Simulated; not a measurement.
Consider MnAu4, space group I4/m.

The structure is tetragonal, space group I4/m (No. 87). The conventional cell has a = 6.531 Å, b = 6.531 Å, c = 4.002 Å, α = 90.00°, β = 90.00°, γ = 90.00°. Mn has 12 Au at 2.86 to 2.93 Å nearest. Au has 9 Au at 2.85 to 2.98 Å and 3 Mn at 2.86 to 2.93 Å nearest. Farther neighbours are not listed.

```
Mn Au
1.0
    -3.26528    3.26528    2.00106
     3.26528   -3.26528    2.00106
     3.26528    3.26528   -2.00106
Mn Au
1 4
Direct
  0.00000 0.00000 0.00000
  0.60154 0.79539 0.39693
  0.79539 0.39846 0.19384
  0.20461 0.60154 0.80616
  0.39846 0.20461 0.60307
```

Level of theory: LDA; plane-wave spin-polarised DFT, collinear, default PAW files, self-consistent single point. Run with cutoff 420 eV, 14×14×14 k-mesh, Fermi-Dirac occupations, smearing width 0.1 eV, search for lower states off, initial order ferro +, supercell matrix ([1, 0, 0], [0, 1, 0], [0, 0, 1]), starting moments 3.5 0 0 0 0 μB. The run is spin-polarised. Functional: LDA. The cell is a computed entry of a database, at its computed volume; whether it is the phase that this substance takes at low temperature was not checked, so the results belong to this structure alone. The program's own search for lower states was off in the run that this rests on.

**Question.** Predict the site moment.

The site moments add up to 4.02 μB, near the cell's 4.07 μB; the rest lies between the atoms. Symmetry leaves 2 kinds of site among the 5 atoms, and equivalent atoms carry values of equal size. Of the site moment by atom, the largest in size is 3.91 μB, on Mn1.

Site moment by atom:

```
atom  site moment (μB)
 Mn1              3.91
 Au2              0.03
 Au3              0.03
 Au4              0.03
 Au5              0.03
```

The run (SCF, LDA, spin-polarised, MnAu4, 5 atoms, k-mesh 14×14×14, cutoff 420 eV) took 58 s on 4 threads of Arm Neoverse V2, shared host.

[Logs and program files are shortened in this print: banners, set-up blocks, solver, clock and traceback lines can be left out without a mark of their own.]

[Logs are printed without paths, hosts, clocks, repeated set-up lines and the standing remarks that a program may print on its own settings, such as how far it seeks lower states.]

[Hosts, paths, dates, database ids (printed as entryN), source tags and the programs' standing remarks are cut or masked in the printed files.]

[Where a cell is said to come from a database of computed structures, the database is the Materials Project.]
